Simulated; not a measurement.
```json
{"subject": "Which settings matter for the resistivity of LaC2 (I4/mmm)", "lattice_ang": [[-1.9459, 1.9459, 3.2649], [1.9459, -1.9459, 3.2649], [1.9459, 1.9459, -3.2649]], "atoms": [["La", 0.0, 0.0, 0.0], ["C", 0.4009, 0.4009, 1.0], ["C", 0.5991, 0.5991, 1.0]], "method": "DFT PBEsol, scalar-relativistic, plane waves, PAW", "program": "unnamed code", "settings_of_one_run": "cutoff 420 eV, 12×12×12 k-mesh, Methfessel-Paxton occupations, smearing width 0.2 eV, 12×12×12 scattering mesh, 3×3×3 q-mesh", "cost": "16 runs, 61 min in all on 8 threads of Arm Neoverse V1, shared host (the runs of this entry)", "notes": "The resistivity is not converged: the component that moves most changes by 36 % between the two finest meshes at 300 K. In the run quoted no mode is imaginary at the wavevectors of the 3×3×3 mesh; another run of the session found or stopped at an imaginary mode. Only scattering by harmonic phonons counts; impurities, grain boundaries and thermal expansion are left out.", "results": {"run": "PBEsol, q 3×3×3, k 12×12×12, scattering 12×12×12 (k mesh 12×12×12)", "coupling_constant_lambda": "0.484", "log_mean_phonon_energy_omega_log": "21.2 meV", "states_at_the_fermi_level": "0.521 states/eV/spin/cell", "resistivity_at_300_k": "19.3, 19.3, 12.2 μΩ cm (xx, yy, zz)", "drude_plasma_energy": "5.25, 5.25, 6.27 eV (xx, yy, zz)", "resistivity_times_mean_free_path": "14.6, 14.6, 10.1 × 10⁻¹⁶ Ω m² (xx, yy, zz)", "hall_coefficient_at_300_k": "-31, -31, -23 (field along x, y, z) × 10⁻¹¹ m³/C", "change_between_its_two_finest_scattering_meshes": "λ 18 %, resistivity at 300 K 36 %", "time_of_that_run": "8.6 min"}}
```

[Logs are printed without paths, hosts, clocks, repeated set-up lines and the standing remarks that a program may print on its own settings, such as how far it seeks lower states.]

[Hosts, paths, dates, database ids (printed as entryN), source tags and the programs' standing remarks are cut or masked in the printed files.]
